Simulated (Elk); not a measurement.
# Electronic structure of magnetic BaFeO3

Aim: the bands and densities of states of BaFeO3 in the lowest state of several starts.

Calculated with Elk 11.2.3 (patched build); PBE; all-electron APW+lo, Dirac cores, scalar-relativistic bands.

The database entry behind the starting cell differs from later determinations by our own check (an axis about 1.3 % long against later determinations), so it need not match the best structure at ambient conditions.

## (1) Starting point

Symmetry: Pm-3m, No. 221, cubic system. The conventional cell has a = 4.020 Å, b = 4.020 Å, c = 4.020 Å, α = 90.00°, β = 90.00°, γ = 90.00°. Nearest to Ba lie 12 O at 2.84 Å. Fe has 6 O at 2.01 Å nearest. Nearest to O lie 2 Fe at 2.01 Å and 4 Ba at 2.84 Å. Farther neighbours and most contacts between anions are not listed.

Structure file:

```cif
data_structure
_symmetry_space_group_name_H-M 'Pm-3m'
_symmetry_Int_Tables_number 221
_cell_length_a 4.0200
_cell_length_b 4.0200
_cell_length_c 4.0200
_cell_angle_alpha 90.000
_cell_angle_beta 90.000
_cell_angle_gamma 90.000
_cell_volume 64.96
loop_
_atom_site_label
_atom_site_type_symbol
_atom_site_symmetry_multiplicity
_atom_site_Wyckoff_symbol
_atom_site_fract_x
_atom_site_fract_y
_atom_site_fract_z
_atom_site_occupancy
Ba1 Ba 1 a 0.00000 0.00000 0.00000 1
Fe1 Fe 1 b 0.50000 0.50000 0.50000 1
O1 O 3 c 0.50000 0.50000 0.00000 1
```

## (2) The magnetic state

Bands and densities of states are read from a converged potential, so the magnetic state comes first.

This is the lowest of the starts that converged (ferro +).

The last three numbers of an atom's line are a seed field in its sphere. It points against the wanted moment and shrinks by the factor reducebf each loop.

elk.in

```
tasks
  0
  33
  73

xctype
  20

reducebf
  0.6

epsengy
  1e-05

maxscl
  100

rgkmax
  7.0

nempty
  12

swidth
  0.003

lmaxi
  3

spinpol
  .true.

sppath
  './'

avec
  7.59669902100 0.00000000000 0.00000000000
  0.00000000000 7.59669902100 0.00000000000
  0.00000000000 0.00000000000 7.59669902100

atoms
  3
  'Ba.in'
  1
  0.0000000000 0.0000000000 0.0000000000   0.000000 0.000000 0.000000
  'Fe.in'
  1
  0.5000000000 0.5000000000 0.5000000000   0.000000 0.000000 -0.300000
  'O.in'
  3
  0.5000000000 0.5000000000 0.0000000000   0.000000 0.000000 0.000000
  0.0000000000 0.5000000000 0.5000000000   0.000000 0.000000 0.000000
  0.5000000000 0.0000000000 0.5000000000   0.000000 0.000000 0.000000

ngridk
  6 6 6

plot3d
  0 0 0
  1 0 0
  0 1 0
  0 0 1
  21 21 21
```

Started as:

```console
$ OMP_NUM_THREADS=4 elk
```

Numbers of over 12 decimals in the logs are rounded to 6 here.

Log:

```text
┌─────────────────────────┐
│ Elk code version 11.2.3 │
└─────────────────────────┘

All units are atomic (Hartree, Bohr, etc.)

┌─────────────────────────────────────────────────┐
│ Ground-state run starting from atomic densities │
└─────────────────────────────────────────────────┘

Lattice vectors :
   7.596699021       0.000000000       0.000000000
   0.000000000       7.596699021       0.000000000
   0.000000000       0.000000000       7.596699021

Species : 1 (Ba)
 parameters loaded from : Ba.in
 name : barium
 nuclear charge    :   -56.00000000
 electronic charge :    56.00000000
 atomic mass :    250331.8071
 muffin-tin radius :    2.800000000
 number of radial points in muffin-tin :   1393
 inner part over the whole radius :   0.9950032293E-02
 number on inner part of muffin-tin    :    996
 approximate nuclear radius :   0.9171481901E-04
 number of mesh points to nuclear radius :    504
 atomic positions (lattice), magnetic fields (Cartesian) :
  1 :   0.00000000  0.00000000  0.00000000    0.00000000  0.00000000  0.00000000

Species : 2 (Fe)
 parameters loaded from : Fe.in
 name : iron
 nuclear charge    :   -26.00000000
 electronic charge :    26.00000000
 atomic mass :    101799.2075
 muffin-tin radius :    2.141914006
 number of radial points in muffin-tin :    993
 inner part over the whole radius :   0.9919286542E-02
 number on inner part of muffin-tin    :    698
 approximate nuclear radius :   0.7160107270E-04
 number of mesh points to nuclear radius :    334
 atomic positions (lattice), magnetic fields (Cartesian) :
  1 :   0.50000000  0.50000000  0.50000000    0.00000000  0.00000000 -0.30000000

Species : 3 (O)
 parameters loaded from : O.in
 name : oxygen
 nuclear charge    :   -8.000000000
 electronic charge :    8.000000000
 atomic mass :    29165.12205
 muffin-tin radius :    1.606435505
 number of radial points in muffin-tin :    593
 inner part over the whole radius :   0.9821042156E-02
 number on inner part of muffin-tin    :    406
 approximate nuclear radius :   0.5115538663E-04
 number of mesh points to nuclear radius :    174
 atomic positions (lattice), magnetic fields (Cartesian) :
  1 :   0.50000000  0.50000000  0.00000000    0.00000000  0.00000000  0.00000000
  2 :   0.00000000  0.50000000  0.50000000    0.00000000  0.00000000  0.00000000
  3 :   0.50000000  0.00000000  0.50000000    0.00000000  0.00000000  0.00000000

Total number of atoms per unit cell :    5
Total muffin-tin volume :    185.2095994
 ratio of muffin-tin to unit cell volume :   0.4224630518

Spin treatment :
 spin-polarised
 global magnetic field (Cartesian) :    0.000000000       0.000000000       0.000000000
 collinear magnetisation in z-direction

Number of Bravais lattice symmetries :   48
Number of crystal symmetries         :   48
Crystal has inversion symmetry
Real symmetric eigensolver will be used

k-point grid :      6     6     6
k-point offset :    0.000000000       0.000000000       0.000000000
k-point set is reduced with full crystal symmetry group
Total number of k-points :       20

Muffin-tin radius times maximum |G+k| :    7.000000000
 using average radius
Maximum |G+k| for APW functions       :    3.585617181
Maximum (1/2)|G+k|²                   :    6.428325284
Maximum |G| for potential and density :    12.00000000
Constant for pseudocharge density :    8
 order of it for each species :   15  15  15
 order of it for pair densities of each species (exact exchange by exxq0 0: 15) :   15  12   5
Radial integration step length :    1

G-vector grid sizes :     30    30    30
Number of G-vectors :    12893

Maximum angular momentum used for
 APW functions            :    8
 outer part of muffin-tin :    6
 inner part of muffin-tin :    3

Number of empty states         :     60
Total number of valence states :    176
Total number of core states    :     52

Third-order local-orbitals added for an l without core states : T
Total number of local-orbitals :     65

Exchange-correlation functional :     20     0     0
 Perdew-Burke-Ernzerhof, Phys. Rev. Lett. 77, 3865 (1996)
 gradient requirement :    1
 generalised gradient approximation (GGA)

Smearing type :    3
 Fermi-Dirac
Smearing width :   0.3000000000E-02
Effective electronic temperature (K) :    947.3250744

Mixing type :    3
 Broyden mixing, J. Phys. A: Math. Gen. 17, L317 (1984)

Kohn-Sham potential initialised from atomic data

┌──────────────────────────────┐
│ Self-consistent loop started │
└──────────────────────────────┘

┌─────────────────┐
│ Loop number : 1 │
└─────────────────┘

Energies :
 Fermi                       :     0.142541
 sum of occupied eigenvalues :     -5867.5843050207
 electron kinetic            :      10197.286118541
 core electron kinetic       :      9748.5345756472
 Coulomb                     :     -19556.095677615
 Coulomb potential           :     -15703.211872753
 nuclear-nuclear             :     -1027.0915150280
 electron-nuclear            :     -21375.637081662
 Hartree                     :      2846.6329190748
 Madelung                    :     -11704.489741239
 xc potential                :     -361.47023246570
 xc effective B-field        :    -0.284030
 external B-field            :      0.000000
 exchange                    :     -274.71640771727
 correlation                 :     -5.050162
 electron entropic           :    -0.71378597803610E-03
 total energy                :     -9638.5768422716
 (external B-field energy excluded from total)

Density of states at Fermi energy :    22.56501933
 (states/Hartree/unit cell)

Estimated indirect band gap :   0.7183082882E-02
 from k-point 16 to k-point 4
Estimated direct band gap   :   0.1134666373E-01
 at k-point 3

Charges :
 core                        :    52.00000000
 valence                     :    54.00000000
 interstitial                :    6.612128052
 muffin-tins (core leakage)
  species : 1 (Ba)
   atom 1                    :    53.61484325     (  0.5191472809E-05)
  species : 2 (Fe)
   atom 1                    :    22.87541659     ( -0.2192826773E-06)
  species : 3 (O)
   atom 1                    :    7.632537370     ( -0.1720431793E-06)
   atom 2                    :    7.632537370     ( -0.1720431793E-06)
   atom 3                    :    7.632537370     ( -0.1720431793E-06)
 total in muffin-tins        :    99.38787195
 total calculated charge     :    105.9995387
 total charge                :    106.0000000
 error                       :   0.4612710142E-03

Moments :
 interstitial                :   0.2184976927
 muffin-tins
  species : 1 (Ba)
   atom 1                    :   0.7934733766E-02
  species : 2 (Fe)
   atom 1                    :    3.596634067
  species : 3 (O)
   atom 1                    :   0.5172850947E-01
   atom 2                    :   0.5172850947E-01
   atom 3                    :   0.5172850947E-01
 total in muffin-tins        :    3.759754330
 total moment                :    3.978252022

[... earlier loops left out ...]

┌──────────────────┐
│ Loop number : 21 │
└──────────────────┘

Energies :
 Fermi                       :     0.243822
 sum of occupied eigenvalues :     -5853.5332758445
 electron kinetic            :      10203.406852109
 core electron kinetic       :      9748.0547367224
 Coulomb                     :     -19561.564594469
 Coulomb potential           :     -15692.338957997
 nuclear-nuclear             :     -1027.0915150280
 electron-nuclear            :     -21397.113664390
 Hartree                     :      2862.6405849491
 Madelung                    :     -11715.395115471
 xc potential                :     -364.38368516456
 xc effective B-field        :    -0.217485
 external B-field            :      0.000000
 exchange                    :     -274.81706802157
 correlation                 :     -5.077900
 electron entropic           :    -0.10585300548436E-02
 total energy                :     -9638.0537685086
 (external B-field energy excluded from total)

Density of states at Fermi energy :    34.52991262
 (states/Hartree/unit cell)

Estimated indirect band gap :   0.1150378790E-01
 from k-point 4 to k-point 7
Estimated direct band gap   :   0.1600683971E-01
 at k-point 5

Charges :
 core                        :    52.00000000
 valence                     :    54.00000000
 interstitial                :    6.799056016
 muffin-tins (core leakage)
  species : 1 (Ba)
   atom 1                    :    53.76126364     (  0.5076048204E-05)
  species : 2 (Fe)
   atom 1                    :    24.15550503     ( -0.2192831712E-06)
  species : 3 (O)
   atom 1                    :    7.094725104     ( -0.1695634073E-06)
   atom 2                    :    7.094725104     ( -0.1695634073E-06)
   atom 3                    :    7.094725104     ( -0.1695634073E-06)
 total in muffin-tins        :    99.20094398
 total calculated charge     :    105.9996863
 total charge                :    106.0000000
 error                       :   0.3136887881E-03

Moments :
 interstitial                :   0.1573642850
 muffin-tins
  species : 1 (Ba)
   atom 1                    :   0.1626825819E-01
  species : 2 (Fe)
   atom 1                    :    3.162895703
  species : 3 (O)
   atom 1                    :   0.1713403407
   atom 2                    :   0.1713403407
   atom 3                    :   0.1713403407
 total in muffin-tins        :    3.693184983
 total moment                :    3.850549268

┌──────────────────────────────┐
│ Self-consistent loop stopped │
└──────────────────────────────┘

Wrote STATE.OUT
```

The job ended after 3.5 min (4 threads of Arm Neoverse N1, shared host; peak memory 0.5 GiB).

Spin moment in the muffin-tin sphere by atom:

```
atom  spin moment in the muffin-tin sphere (μB)
 Ba1                                       0.02
 Fe2                                       3.16
  O3                                       0.17
  O4                                       0.17
  O5                                       0.17
```

Read from the output:

```yaml
density_of_states_at_the_fermi_level: 1.269 states/eV/cell
moment_between_the_spheres: 0.1574 μB
magnetization: 3.851 μB
final_state: ferromagnetic
```

## (3) Bands and density of states

The potential is kept. Point names follow a standard table for this cell's lattice and can differ from other conventions. The density of states is interpolated from the levels on the mesh (so its value at the Fermi level can differ from the smeared one of the ground-state run), and the bands are solved anew along a path of special points.

Changes to elk.in since step 2:

```diff
@@ -1,5 +1,5 @@
 tasks
-  0
-  33
-  73
+  10
+  20
+  15
 
@@ -47,3 +47,3 @@
   1
-  0.5000000000 0.5000000000 0.5000000000   0.000000 0.000000 -0.300000
+  0.5000000000 0.5000000000 0.5000000000   0.000000 0.000000 -0.000300
   'O.in'
@@ -57,7 +57,14 @@
 
-plot3d
-  0 0 0
-  1 0 0
-  0 1 0
-  0 0 1
-  21 21 21
+wplot
+  300 60 1
+  -0.35000 0.25000
+
+plot1d
+  7 84
+  0.00000000 0.00000000 0.00000000
+  0.00000000 0.50000000 0.00000000
+  0.50000000 0.50000000 0.00000000
+  0.00000000 0.00000000 0.00000000
+  0.50000000 0.50000000 0.50000000
+  0.00000000 0.50000000 0.00000000
+  0.50000000 0.50000000 0.50000000
```

Started as:

```console
$ OMP_NUM_THREADS=4 elk
```

Log:

```text
┌─────────────────────────────────┐
│ Elk code version 11.2.3 started │
└─────────────────────────────────┘

Info(readinput): the functional depends on the density's gradient
 muffin-tin radial points multiplied by    2.00000
 (not where nrmtscf is given)

┌───────────────────┐
│ Current task : 10 │
└───────────────────┘
Info(checkmt): changed muffin-tin radius of species 2 (Fe) from   2.4000 to   2.1419
Info(checkmt): changed muffin-tin radius of species 3 (O) from   1.8000 to   1.6064

Info(writedos):
 Total density of states written to TDOS.OUT

 Partial density of states written to PDOS_Sss_Aaaaa.OUT
 for all species and atoms

 Spin-quantisation axis :    0.000000000       0.000000000       1.000000000

 Eigenvalues of a random matrix symmetrised with the site
 symmetries in the Yₗₘ basis written to ELMIREP.OUT for all
 species and atoms. Degenerate eigenvalues correspond to
 irreducible representations of each site symmetry group

 Interstitial density of states written to IDOS.OUT

 Fermi energy is at zero in plots

 DOS units are states/Hartree/unit cell

┌───────────────────┐
│ Current task : 20 │
└───────────────────┘

Info(bandstr):
 Band structure plot written to BAND.OUT

 Fermi energy is at zero in plot

 Vertex location lines written to BANDLINES.OUT

┌───────────────────┐
│ Current task : 15 │
└───────────────────┘

Info(writelsj):
 muffin-tin L, S and J expectation values written to LSJ.OUT

┌──────────────────┐
│ Elk code stopped │
└──────────────────┘
```

Elapsed: 1.9 min, on 4 threads; peak memory 0.83 GiB.

Electronic bands along the path, in eV, zero at the Fermi level; # counts the bands kept:

```
          point  up #10  up #12  up #13  up #14  down #9  down #10  down #11  down #12
              Γ   -1.64   -0.74   -0.74   -0.74    -0.43     -0.21     -0.21     -0.21
0.55 of the way   -1.48   -0.81   -0.81   -0.39    -0.90     -0.19      0.60      0.76
              X   -1.41   -0.78   -0.78   -0.01    -1.12     -0.17      0.60      1.17
0.55 of the way   -1.29   -1.05   -0.82    1.30    -0.62      0.69      1.11      1.13
              M   -1.39   -1.21   -0.66    2.07    -0.23      1.08      1.08      1.23
        halfway   -1.37   -1.26   -0.94    0.58    -0.71      0.62      0.66      0.76
              Γ   -1.64   -0.74   -0.74   -0.74    -0.43     -0.21     -0.21     -0.21
        halfway   -1.18   -1.16    0.51    0.51    -0.75      0.80      0.90      0.90
              R   -0.62   -0.62    2.08    2.08    -0.19      1.52      1.52      1.52
        halfway   -1.19   -0.72    0.42    1.34    -0.67      0.95      1.18      1.25
              X   -1.41   -0.78   -0.78   -0.01    -1.12     -0.17      0.60      1.17
0.47 of the way   -1.25   -0.73    0.25    1.25    -0.75      0.88      1.15      1.24
              R   -0.62   -0.62    2.08    2.08    -0.19      1.52      1.52      1.52
```

The density of states has structure finer than the step of the table below, so its rows give means over 0.5 eV, whole bins alone (the curve runs from -9.52 to 6.75 eV). Peaks (eV: height): up -5.44: 2.27, -4.19: 6.39, -1.36: 6.55; down -3.65: 4.33, -2.61: 4.30, -1.09: 4.59, 1.09: 5.78; Ba1 p up -4.19: 0.226, -1.36: 0.103; Ba1 p down -3.54: 0.0584, -2.61: 0.272, -1.03: 0.101; Fe2 d up -5.44: 1.03, -4.19: 3.69, -3.54: 1.18, -1.31: 1.50.

Density of states against energy, zero at the Fermi level; means over each step; 7 of 8 lines; values in states/eV/cell:

```
energy (eV)       up     down  Ba1 p up  Ba1 p down  Fe2 d up  Fe2 d down  O3 p up
       -6.5   6.4e-4        0         0           0    2.2e-5           0   9.5e-5
       -6.0    0.673   0.0186    6.6e-4           0     0.169      1.3e-4   0.0907
       -5.5     1.80    0.387   0.00642      1.1e-4     0.726      0.0184    0.214
       -5.0     1.38    0.956    0.0141     0.00129     0.599       0.100    0.146
       -4.5     3.12    0.587    0.0721     0.00450      1.45      0.0981    0.293
       -4.0     3.67     2.21    0.0923      0.0181      2.00       0.557    0.278
       -3.5     1.33     2.55   0.00668      0.0462     0.685       0.279    0.120
       -3.0   0.0243    0.901    1.7e-5      0.0269   0.00416       0.146  0.00420
       -2.5    0.400     2.69   0.00139       0.132     0.204       0.551   0.0374
       -2.0     2.34     1.42    0.0341      0.0252     0.508       0.196    0.381
       -1.5     4.93     1.25    0.0820      0.0159     0.988      0.0974    0.874
       -1.0     4.41     3.61    0.0901      0.0801     0.888       0.174    0.831
       -0.5     1.30     1.38    0.0143      0.0124     0.239      0.0265    0.264
        0.0    0.628    0.369   0.00222      4.2e-4     0.230       0.246   0.0958
        0.5    0.598     1.45    8.5e-4     0.00336     0.247        1.05   0.0856
        1.0    0.560     4.23    2.7e-4      0.0143     0.236        3.10   0.0831
        1.5    0.629     1.46    6.0e-5     0.00658     0.269        1.07   0.0956
        2.0    0.206    0.580         0      1.4e-4    0.0887       0.404   0.0343
        2.5        0    0.648         0      1.6e-4         0       0.428        0
        3.0        0    0.639         0      6.5e-5         0       0.405        0
        3.5        0    0.594         0           0         0       0.366        0
        4.0        0   0.0780         0           0         0      0.0475        0
        4.5        0        0         0           0         0           0        0
        5.0  0.00606  0.00272         0           0         0           0   2.6e-5
        5.5    0.111   0.0836    3.0e-4      1.9e-4    4.9e-5      8.3e-5  0.00124
        6.0    0.246    0.219    9.6e-4      8.1e-4    2.8e-4      5.1e-4  0.00439
```

## (4) What came out

| Property | Result |
| --- | --- |
| state | ferromagnetic |
| largest moment | 3.16 μB |

What this shows: Right at the Fermi level (the table gives means over its steps) the density of states is 0.59 states/eV a cell for spin up and 0.28 for spin down. Within the window shown, the centres of the Fe2 d states of the two spins lie 3.3 eV apart, a rough measure of the splitting of the spins. The state is the lowest of the starts that converged; no opposed start was among them. These are Kohn–Sham levels without spin–orbit coupling. With a GGA and lmaxo under 10 this build's totals carry angular errors that reach some ten meV an atom in oxides, so smaller differences are in doubt.

[Logs and program files are shortened in this print: banners, set-up blocks, solver, clock and traceback lines can be left out without a mark of their own.]

[Logs are printed without paths, hosts, clocks, repeated set-up lines and the standing remarks that a program may print on its own settings, such as how far it seeks lower states.]

[Hosts, paths, dates, database ids (printed as entryN), source tags and the programs' standing remarks are cut or masked in the printed files.]

[Where a cell is said to come from a database of computed structures, the database is the Materials Project.]
